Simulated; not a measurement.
# TiGa (P4/mmm): coupling and resistivity against added charge, part 2 of 4

Aim: follow the density of states, λ and the resistivity of TiGa (P4/mmm) as electrons are added or removed on a uniform background. The first relaxation steps of the session are not shown, so no cell shown is the starting entry, unless a step says so.

DFT PBEsol, scalar-relativistic, plane waves, PAW; PAW set soft_1.

So far. Step 2 (Relaxing tightly for phonons): The largest force is now zero by symmetry and the largest stress component 0.0062 GPa, small enough for phonons. The relaxed cell has a = 2.773, c = 3.928 Å (conventional setting).

## 3. Resistivity: q 3×3×2, k 9×9×6, scattering 12×12×8 (continued)

Some points of the scattering mesh along the symmetry lines, up to three branches each (those of largest λ), at most 39 rows; the frequencies are those of the scattering step, which can differ from the solved and plainly interpolated ones; single rows converge slowly. Mode couplings:

| q1 | q2 | q3 | branch | ħω (meV) | λ_q | half width (meV) |
| --- | --- | --- | --- | --- | --- | --- |
| 0 | 0.5 | 0 | 2 | 19.04 | 0.0896 | 0.0672 |
| 0 | 0.5 | 0 | 3 | 23.06 | 0.0843 | 0.0927 |
| 0 | 0.5 | 0 | 6 | 35.63 | 0.136 | 0.356 |
| 0.4167 | 0.5 | 0 | 1 | 21.15 | 0.0177 | 0.0163 |
| 0.4167 | 0.5 | 0 | 5 | 40.06 | 0.0235 | 0.078 |
| 0.4167 | 0.5 | 0 | 6 | 40.69 | 0.0216 | 0.074 |
| 0.0833 | 0.0833 | 0 | 1 | 5.76 | 0.122 | 0.0084 |
| 0.0833 | 0.0833 | 0 | 3 | 9.16 | 0.107 | 0.0185 |
| 0.0833 | 0.0833 | 0 | 4 | 24.23 | 0.0557 | 0.0676 |
| 0 | 0 | 0.5 | 3 | 20.9 | 0.438 | 0.396 |
| 0 | 0 | 0.5 | 4 | 21.49 | 0.0366 | 0.035 |
| 0 | 0 | 0.5 | 5 | 21.49 | 0.0366 | 0.035 |
| 0 | 0.5 | 0.5 | 1 | 12.01 | 0.142 | 0.0424 |
| 0 | 0.5 | 0.5 | 3 | 19.63 | 0.0632 | 0.0504 |
| 0 | 0.5 | 0.5 | 5 | 34.24 | 0.0727 | 0.176 |
| 0.4167 | 0.5 | 0.5 | 1 | 19.47 | 0.276 | 0.216 |
| 0.4167 | 0.5 | 0.5 | 2 | 22.47 | 0.0353 | 0.0368 |
| 0.4167 | 0.5 | 0.5 | 4 | 24.73 | 0.222 | 0.281 |
| 0.0833 | 0.0833 | 0.5 | 1 | 13.01 | 0.246 | 0.0861 |
| 0.0833 | 0.0833 | 0.5 | 3 | 18.58 | 0.0575 | 0.041 |
| 0.0833 | 0.0833 | 0.5 | 5 | 23.49 | 0.18 | 0.206 |
| 0 | 0.5 | 0.375 | 1 | 13.87 | 0.105 | 0.0416 |
| 0 | 0.5 | 0.375 | 3 | 19.33 | 0.0749 | 0.0579 |
| 0 | 0.5 | 0.375 | 5 | 34.18 | 0.0584 | 0.141 |
| 0.5 | 0.5 | 0.5 | 1 | 21.7 | 0.451 | 0.439 |
| 0.5 | 0.5 | 0.5 | 2 | 21.93 | 0.0615 | 0.0611 |
| 0.5 | 0.5 | 0.5 | 3 | 21.93 | 0.0615 | 0.0611 |

Largest shares of lambda; single rows converge slowly. Strongest modes:

| q1 | q2 | q3 | star | branch | ħω (meV) | λ_q | half width (meV) |
| --- | --- | --- | --- | --- | --- | --- | --- |
| 0.1667 | 0.25 | -0.5 | 8 | 1 | 9.075 | 0.7247 | 0.1234 |
| 0.08333 | 0.25 | -0.5 | 8 | 1 | 9.294 | 0.6729 | 0.1201 |
| 0.1667 | 0.25 | 0.375 | 16 | 1 | 11.08 | 0.2629 | 0.06673 |
| 0.1667 | 0.3333 | -0.5 | 8 | 1 | 10.74 | 0.4745 | 0.1131 |
| 0.25 | 0.3333 | -0.5 | 8 | 1 | 12.08 | 0.4717 | 0.1422 |
| 0.08333 | 0.1667 | 0.375 | 16 | 1 | 10.34 | 0.2258 | 0.04987 |
| 0.08333 | 0.1667 | -0.5 | 8 | 1 | 10.63 | 0.4472 | 0.1045 |
| 0.25 | 0.3333 | 0.375 | 16 | 1 | 14.35 | 0.1928 | 0.08206 |

300 K. Cumulative share of the conductivity against mean free path:

```csv
mean free path (nm),along x,along z
2.00,0.00274,0.0406
2.24,0.00430,0.0795
2.51,0.00520,0.104
2.82,0.0106,0.122
3.16,0.0294,0.175
3.55,0.0503,0.216
3.98,0.0773,0.297
4.47,0.109,0.388
5.01,0.128,0.433
5.62,0.171,0.553
6.31,0.261,0.680
7.08,0.393,0.812
7.94,0.575,0.934
8.91,0.721,0.974
10,0.864,0.988
11.2,0.928,0.995
12.6,0.983,1
```

Resistivity by mesh:

```
   mesh  T (K)  mean rho (μΩ cm)
12x12x8     20           0.01057
12x12x8    300                21
12x12x8    800             58.08
  6x6x4     20          0.006869
  6x6x4    300              19.2
  6x6x4    800             55.65
```

Harmonic mean-square displacement, third of the trace. U eq, by row:

| T (K) | Ti1 U_eq (Å²) | Ga2 U_eq (Å²) |
| --- | --- | --- |
| 0 | 0.0018 | 0.00161 |
| 100 | 0.00233 | 0.00225 |
| 300 | 0.00508 | 0.00536 |
| 600 | 0.00975 | 0.01043 |

The modes has structure finer than the step of the table below, so its rows give means over 20 cm⁻¹, whole bins alone (the curve runs from -10 to 337 cm⁻¹). Peaks (cm⁻¹: height): Ga 171.0: 0.0502, 247.4: 0.0105; Ti 94.7: 0.00888, 171.0: 0.0146, 192.8: 0.0154, 249.6: 0.0297, 262.6: 0.0285, 291.0: 0.0275.

Phonopy on the run's constants, 21x21x15 mesh, Gaussian sigma 2.5 cm⁻¹. Modes against wavenumber; means over each step; values in 1/cm⁻¹/cell:

```csv
wavenumber (cm⁻¹),Ga,Ti
0,1.3e-5,8.9e-6
20,1.6e-4,1.1e-4
40,6.1e-4,4.0e-4
60,0.00148,9.2e-4
80,0.00402,0.00249
100,0.0114,0.00698
120,0.0129,0.00557
140,0.0218,0.00468
160,0.0310,0.0109
180,0.0355,0.0121
200,0.00819,0.0129
220,0.00435,0.0130
240,0.00824,0.0213
260,0.00665,0.0235
280,0.00238,0.0178
300,0.00121,0.0158
320,1.2e-4,0.00150
```

By its own test the run is not converged in the mesh. λ = 0.338 and 21 μΩ cm at 300 K. The run's own test puts 9 % between its two finest meshes on the component of the resistivity at 300 K that moves most, so it is not converged. By the run's own test λ moves by 16 % between its two finest scattering meshes.

## 4. Electron–phonon run: 0.2 holes added a cell on a uniform background

Added charge moves the Fermi level through the bands.

input.yaml reads:

```yaml
crystal:
  lattice:
    - [2.7728167024, 0.0, 0.0]
    - [0.0, 2.7728167024, 0.0]
    - [0.0, 0.0, 3.9276135018]
  atoms:
    - { symbol: Ti, position: [0.5, 0.5, 0.5] }
    - { symbol: Ga, position: [0.0, 0.0, 0.0] }
total_charge: 0.2
kpoints:
  mp_grid: { grid: [9, 9, 6] }
hamiltonian:
  xc: pbesol
  pseudopotentials: { kind: paw, paw: { folder: soft_1 }, xc_functional: pbe }
scf:
  occupations: { method: methfessel_paxton, width: 0.2 }
output:
  eigenvalues: true
phonons:
  method: dfpt
  qmesh: [3, 3, 2]
  temperatures: { t_max: 1000, t_step: 50 }
  qpath:
    path:
      - [[0.0, 0.0, 0.0], [0.0, 0.5, 0.0], [0.5, 0.5, 0.0], [0.0, 0.0, 0.0], [0.0, 0.0, 0.5], [0.0, 0.5, 0.5], [0.5, 0.5, 0.5], [0.0, 0.0, 0.5]]
      - [[0.0, 0.5, 0.0], [0.0, 0.5, 0.5]]
      - [[0.5, 0.5, 0.0], [0.5, 0.5, 0.5]]
    npoints: 10
  electrical_resistivity:
    mesh: [12, 12, 8]
    temperatures: [20.0, 50.0, 77.0, 100.0, 150.0, 200.0, 300.0, 400.0, 600.0, 800.0]
```

Launch:

```
dft run input.yaml --threads 4 --pin off --max-ram 12288MiB --backend cpu --events-out ev --progress --plain --runs-dir out
```

Numbers of over 12 decimals in the logs are rounded to 6 here.

The program printed:

```text
[...]
Crystal: 2 atoms, lattice volume = 30.198 Å³
Basis set: ecut = 420 eV, 593 PW (Γ), exchange–correlation on 40×40×54 points (8 copies of the dense FFT grid, shifted against one another)
Bands: 17, of which v1, the nominal top of the filled ones, is band 12 counted from 1 (11 counted from 0)
Symmetry: 16 space group operations
k-points: 60 of 486
[...]
SCF iter   1: F=—  HF=-6221.248773 eV  |F-HF|=—  |Δ(HF+E_count)|=         —  Δρ=5.24e-2  dr2=1.16e0  ethr=3.10e-3  ⟨swp⟩=4.3  Hψ=4095  notcnv=0
[...]
SCF iter  10: F=-6220.935030 eV  HF=-6220.935030 eV  |F-HF|=9.09e-13  |Δ(HF+E_count)|=  2.55e-11  S|Δr|=    0.00e0  Δρ=3.74e-8  dr2=1.82e-13  ethr=1.00e-12  ⟨swp⟩=5.3  Hψ=4057  notcnv=0
SCF 1 converged in 10 iterations: F = -6220.935030 eV  dr2 = 1.82e-13
[...]
SCF iter   1: F=—  HF=-6221.248773 eV  |F-HF|=—  |Δ(HF+E_count)|=         —  Δρ=5.24e-2  dr2=1.16e0  ethr=3.10e-3  ⟨swp⟩=4.3  Hψ=4095  notcnv=0
[...]
SCF iter  10: F=-6220.935030 eV  HF=-6220.935030 eV  |F-HF|=9.09e-13  |Δ(HF+E_count)|=  2.55e-11  S|Δr|=    0.00e0  Δρ=3.73e-8  dr2=1.85e-13  ethr=1.00e-12  ⟨swp⟩=3.0  Hψ=2341  notcnv=0
SCF 2 converged in 10 iterations: F = -6220.935030 eV  dr2 = 1.85e-13
[...]
SCF converged after 10 iterations
[...]
Free energy (F): -6220.935030 eV
[...]
Internal energy: -6220.931533 eV  (E = F + TS)
E sigma→0 (E₀):  -6220.934156 eV
Entropy (-TS):   -0.003498 eV (-1.749 meV/atom)
Fermi energy:    13.779719 eV
[...]
--- Band table (eV; the first three rows and the last of 60) ---
  k-point 0: bands = [... 8 lower, -0.3020, 3.6473, 12.2253, 12.9659, 13.6028, 16.1634, 16.1634, 17.2176, ... 1 higher]
  k-point 1: bands = [... 8 lower, -0.3018, 3.9128, 11.0615, 12.9780, 14.0436, 15.9960, 15.9960, 17.2171, ... 1 higher]
  k-point 2: bands = [... 8 lower, -0.3013, 4.5999, 9.3196, 13.0028, 14.3952, 15.7022, 15.7022, 17.2160, ... 1 higher]
  k-point 59: bands = [... 8 lower, -0.1713, 10.5998, 11.0597, 11.3340, 14.4728, 16.0400, 17.6042, 17.7128, ... 1 higher]
[...]
ASR residual: 2.115e-5 → 0.000e0 eV/Å²; symmetrization residual: 2.465e-7 eV/Å²
  ASR residual per site (eV/Å²): 1.08e-5 2.12e-5
  Γ frequencies (cm⁻¹): 0.00 0.00 0.00 203.75 203.75 262.79
--- Phonons (arbitrary-q DFPT): 6 irreducible q on the 3×3×2 mesh ---
[...]
interpolated dispersion: 93 rows × 6 modes
[...]
--- Electrical resistivity: potentials and phonons of a 3×3×2 supercell ---
[...]
at the Fermi level of each mesh (of a tensor a third of its trace):
[...]
12×12×8                     0.8071              4.5795    0.3641    0.4541          20.040
          6×6×4                     0.7831              4.7318    0.3726    0.4292          20.208
  resistivity on the deck's mesh, µΩ·cm:
[...]
20.00     1.4997e-2              no     1.0127e-2     1.0127e-2     2.4736e-2       5.1966e-2         1.9134e-2
     50.00     7.8020e-1              no     4.5697e-1     4.5697e-1      1.4266e0        1.3923e0         7.4532e-1
     77.00      2.7363e0              no      1.6025e0      1.6025e0      5.0040e0        3.8598e0          2.4558e0
    100.00      5.0051e0              no      2.9641e0      2.9641e0      9.0870e0        6.4175e0          4.4220e0
    150.00      1.0494e1              no      6.3193e0      6.3193e0      1.8844e1        1.2298e1          9.1845e0
    200.00      1.5883e1              no      9.6406e0      9.6406e0      2.8369e1        1.8071e1          1.3884e1
    300.00      2.5962e1              no      1.5856e1      1.5856e1      4.6173e1        2.9066e1          2.2708e1
    400.00      3.5415e1              no      2.1675e1      2.1675e1      6.2894e1        3.9531e1          3.1003e1
    600.00      5.3178e1              no      3.2614e1      3.2614e1      9.4304e1        5.9371e1          4.6642e1
    800.00      6.9754e1              no      4.2972e1      4.2972e1      1.2332e2        7.8007e1          6.1354e1
[...]
Hall coefficient in a weak field at 20 K (a third of the trace): -1.888e-10 m³/C (how far it moves between the two finest meshes is not known); by each state's relaxation time: -3.258e-10 m³/C; by a constant relaxation time: (none: it, or that of a finer mesh, parts from a neighbouring mesh's by over half of the finer one's)
[...]
vibrations of 18 cells: unjudged by the run; compare a larger repeat
[...]
```

Wall time 1.9 min (4 threads of Arm Neoverse V2, shared host); peak memory 1.5 GiB; 7.3 min of CPU time.

This step gave:

| Property | Result |
| --- | --- |
| zero point energy | 0.07124 eV/cell |
| highest frequency, solved or plainly interpolated | 320 cm⁻¹ |
| Debye temperature (second moment) | 373 K |
| resistivity at 300 K | 25.96 μΩ cm, mean of the axes |
| coupling constant λ | 0.3641 |
| density of states at the Fermi level | 0.8071 states/eV a spin and cell |
| log mean phonon energy ħω_log | 20.04 meV |
| transport coupling constant λ_tr | 0.3666, 0.3666, 0.6293 (xx, yy, zz) |
| Drude plasma energy | 4.98, 4.98, 3.649 eV (xx, yy, zz) |
| resistivity times mean free path | 8.247, 8.247, 14.93 × 10⁻¹⁶ Ω m² (xx, yy, zz) |
| second-moment phonon energy ħω₂ | 23.72 meV, from the broadened α²F curve |
| coupling λ by branch | 0.115, 0.0373, 0.039, 0.0695, 0.0634, 0.0399 (branches by rank of frequency) |

Resistivity, by row:

| T (K) | ρ_xx (μΩ cm) | ρ_yy | ρ_zz | ρ by Ziman's lowest order, mean | ρ by relaxation times, mean | within 2 % of the coarser mesh |
| --- | --- | --- | --- | --- | --- | --- |
| 20 | 0.01013 | 0.01013 | 0.02474 | 0.05197 | 0.01913 | no |
| 50 | 0.457 | 0.457 | 1.427 | 1.392 | 0.7453 | no |
| 77 | 1.602 | 1.602 | 5.004 | 3.86 | 2.456 | no |
| 100 | 2.964 | 2.964 | 9.087 | 6.418 | 4.422 | no |
| 150 | 6.319 | 6.319 | 18.84 | 12.3 | 9.185 | no |
| 200 | 9.641 | 9.641 | 28.37 | 18.07 | 13.88 | no |
| 300 | 15.86 | 15.86 | 46.17 | 29.07 | 22.71 | no |
| 400 | 21.67 | 21.67 | 62.89 | 39.53 | 31 | no |
| 600 | 32.61 | 32.61 | 94.3 | 59.37 | 46.64 | no |
| 800 | 42.97 | 42.97 | 123.3 | 78.01 | 61.35 | no |

The run reports squared frequencies that differ by up to 29 % between the solve mesh and the fine mesh. By its own test the run is not converged in the mesh. λ = 0.364 and 26.0 μΩ cm at 300 K, against 0.338 and 21 in the neutral cell (+7.7 % and +23.6 %). The run's own test puts 11 % between its two finest meshes on the component of the resistivity at 300 K that moves most.

## 5. Coupling and resistivity: 0.2 electrons added a cell on a uniform background

Added charge moves the Fermi level through the bands.

Changes to input.yaml since step 4:

```diff
@@ -8,3 +8,3 @@
     - { symbol: Ga, position: [0.0, 0.0, 0.0] }
-total_charge: 0.2
+total_charge: -0.2
 kpoints:
```

The program printed:

```text
[...]
Crystal: 2 atoms, lattice volume = 30.198 Å³
Basis set: ecut = 420 eV, 593 PW (Γ), exchange–correlation on 40×40×54 points (8 copies of the dense FFT grid, shifted against one another)
Bands: 17, of which v1, the nominal top of the filled ones, is band 13 counted from 1 (12 counted from 0)
Symmetry: 16 space group operations
k-points: 60 of 486
[...]
SCF iter   1: F=—  HF=-6216.218195 eV  |F-HF|=—  |Δ(HF+E_count)|=         —  Δρ=8.13e-2  dr2=2.47e0  ethr=3.10e-3  ⟨swp⟩=4.4  Hψ=4128  notcnv=0
[...]
SCF iter  10: F=-6215.353234 eV  HF=-6215.353234 eV  |F-HF|=1.82e-12  |Δ(HF+E_count)|=  1.82e-12  S|Δr|=    0.00e0  Δρ=3.48e-8  dr2=3.31e-13  ethr=1.00e-12  ⟨swp⟩=5.0  Hψ=3869  notcnv=0
SCF 1 converged in 10 iterations: F = -6215.353234 eV  dr2 = 3.31e-13
[...]
SCF iter   1: F=—  HF=-6216.218195 eV  |F-HF|=—  |Δ(HF+E_count)|=         —  Δρ=8.13e-2  dr2=2.47e0  ethr=3.10e-3  ⟨swp⟩=4.4  Hψ=4128  notcnv=0
[...]
SCF iter  10: F=-6215.353234 eV  HF=-6215.353234 eV  |F-HF|=9.09e-13  |Δ(HF+E_count)|=  1.82e-12  S|Δr|=    0.00e0  Δρ=3.51e-8  dr2=3.45e-13  ethr=1.00e-12  ⟨swp⟩=2.8  Hψ=2175  notcnv=0
SCF 2 converged in 10 iterations: F = -6215.353234 eV  dr2 = 3.45e-13
[...]
SCF converged after 10 iterations
[...]
Free energy (F): -6215.353234 eV
[...]
Internal energy: -6215.357590 eV  (E = F + TS)
E sigma→0 (E₀):  -6215.354323 eV
Entropy (-TS):   0.004356 eV (2.178 meV/atom)
Fermi energy:    14.179405 eV
[...]
--- Band table (eV; the first three rows and the last of 60) ---
  k-point 0: bands = [... 9 lower, 3.4424, 12.2665, 13.1353, 13.4261, 16.4091, 16.4091, 17.5110, 20.9188]
  k-point 1: bands = [... 9 lower, 3.7078, 10.9730, 13.1494, 14.0500, 16.2193, 16.2193, 17.5105, 22.0530]
  k-point 2: bands = [... 9 lower, 4.3918, 9.1931, 13.1780, 14.5108, 15.8935, 15.8935, 17.5096, 23.8589]
  k-point 59: bands = [... 9 lower, 10.4722, 11.0525, 11.2497, 14.3006, 16.2463, 17.6362, 17.8325, 18.6869]
[...]
ASR residual: 1.717e-5 → 0.000e0 eV/Å²; symmetrization residual: 1.645e-7 eV/Å²
  ASR residual per site (eV/Å²): 1.72e-5 2.08e-6
  Γ frequencies (cm⁻¹): 0.00 0.00 0.00 199.04 199.04 275.61
--- Phonons (arbitrary-q DFPT): 6 irreducible q on the 3×3×2 mesh ---
[...]
interpolated dispersion: 93 rows × 6 modes
[...]
--- Electrical resistivity: potentials and phonons of a 3×3×2 supercell ---
[...]
at the Fermi level of each mesh (of a tensor a third of its trace):
[...]
12×12×8                     0.6189              5.1592    0.3560    0.4172          19.207
          6×6×4                     0.6778              5.3072    0.3925    0.4570          18.212
  resistivity on the deck's mesh, µΩ·cm:
[...]
20.00     9.2290e-3              no     6.7059e-3     6.7059e-3     1.4275e-2       4.0439e-2         1.3102e-2
     50.00     5.3686e-1              no     3.3510e-1     3.3510e-1     9.4039e-1        1.0371e0         5.3679e-1
     77.00      1.8956e0              no      1.1673e0      1.1673e0      3.3522e0        2.7887e0          1.7871e0
    100.00      3.4351e0              no      2.1408e0      2.1408e0      6.0235e0        4.5486e0          3.1915e0
    150.00      7.0829e0              no      4.5264e0      4.5264e0      1.2196e1        8.5256e0          6.5214e0
    200.00      1.0644e1              no      6.9001e0      6.9001e0      1.8132e1        1.2410e1          9.7835e0
    300.00      1.7354e1              no      1.1415e1      1.1415e1      2.9231e1        1.9841e1          1.5950e1
    400.00      2.3733e1              no      1.5761e1      1.5761e1      3.9678e1        2.6991e1          2.1836e1
    600.00      3.5977e1              no      2.4333e1      2.4333e1      5.9263e1        4.0800e1          3.3227e1
    800.00      4.7718e1              no      3.2955e1      3.2955e1      7.7244e1        5.4095e1          4.4305e1
[...]
vibrations of 18 cells: unjudged by the run; compare a larger repeat
[...]
```

Wall time 2.1 min (4 threads); peak memory 1.8 GiB; 7.9 min of CPU time.

This step gave:

| Property | Result |
| --- | --- |
| zero point energy | 0.07240 eV/cell |
| highest frequency, solved or plainly interpolated | 319.6 cm⁻¹ |
| Debye temperature (second moment) | 381 K |
| resistivity at 300 K | 17.35 μΩ cm, mean of the axes |
| coupling constant λ | 0.356 |
| density of states at the Fermi level | 0.6189 states/eV a spin and cell |
| log mean phonon energy ħω_log | 19.21 meV |
| transport coupling constant λ_tr | 0.3255, 0.3255, 0.6005 (xx, yy, zz) |
| Drude plasma energy | 5.474, 5.474, 4.464 eV (xx, yy, zz) |
| resistivity times mean free path | 8.598, 8.598, 12.43 × 10⁻¹⁶ Ω m² (xx, yy, zz) |
| second-moment phonon energy ħω₂ | 22.91 meV, from the broadened α²F curve |
| coupling λ by branch | 0.137, 0.0309, 0.0371, 0.0653, 0.0542, 0.0318 (branches by rank of frequency) |

The Eliashberg function α²F has structure finer than the step of the table below, so its rows give means over 1 meV, whole bins alone (the curve runs from 0.159 to 40.6 meV). Peaks (meV: height): α²F 11.0: 0.134, 20.2: 0.183, 28.2: 0.188, 33.3: 0.284; α²F tr 11.0: 0.175, 20.2: 0.189, 21.8: 0.197, 28.2: 0.233, 33.3: 0.309.

Table of Eliashberg function α²F by phonon energy; means over each step:

```
phonon energy (meV)      α²F   α²F tr
                  2   2.7e-5   5.6e-6
                  3   2.1e-4   1.3e-4
                  4   7.6e-4   4.4e-4
                  5  0.00166   9.6e-4
                  6  0.00297  0.00206
                  7  0.00438  0.00371
                  8  0.00651  0.00634
                  9   0.0276   0.0341
                 10   0.0837    0.108
                 11    0.126    0.165
                 12    0.107    0.141
                 13    0.103    0.130
                 14   0.0985    0.117
                 15    0.103    0.116
                 16    0.108    0.122
                 17    0.107    0.124
                 18    0.115    0.130
                 19    0.153    0.162
                 20    0.175    0.181
                 21    0.149    0.163
                 22    0.142    0.178
                 23    0.124    0.158
                 24   0.0841    0.102
                 25   0.0890    0.107
                 26    0.105    0.128
                 27    0.129    0.159
                 28    0.180    0.224
                 29    0.162    0.195
                 30    0.123    0.144
                 31    0.137    0.158
                 32    0.165    0.185
                 33    0.225    0.248
                 34    0.184    0.203
                 35    0.139    0.146
                 36    0.138    0.143
                 37    0.114    0.125
                 38   0.0464   0.0500
                 39   0.0226   0.0237
                 40  0.00783  0.00764
```

The run reports squared frequencies that differ by up to 35 % between the solve mesh and the fine mesh. By its own test the run is not converged in the mesh. λ = 0.356 and 17.4 μΩ cm at 300 K, against 0.338 and 21 in the neutral cell (+5.3 % and -17.4 %). The run's own test puts 16 % between its two finest meshes on the component of the resistivity at 300 K that moves most. By the run's own test λ moves by 10 % between its two finest scattering meshes.

(Continued in part 3 of 4.)

[Logs are printed without paths, hosts, clocks, repeated set-up lines and the standing remarks that a program may print on its own settings, such as how far it seeks lower states.]

[Hosts, paths, dates, database ids (printed as entryN), source tags and the programs' standing remarks are cut or masked in the printed files.]
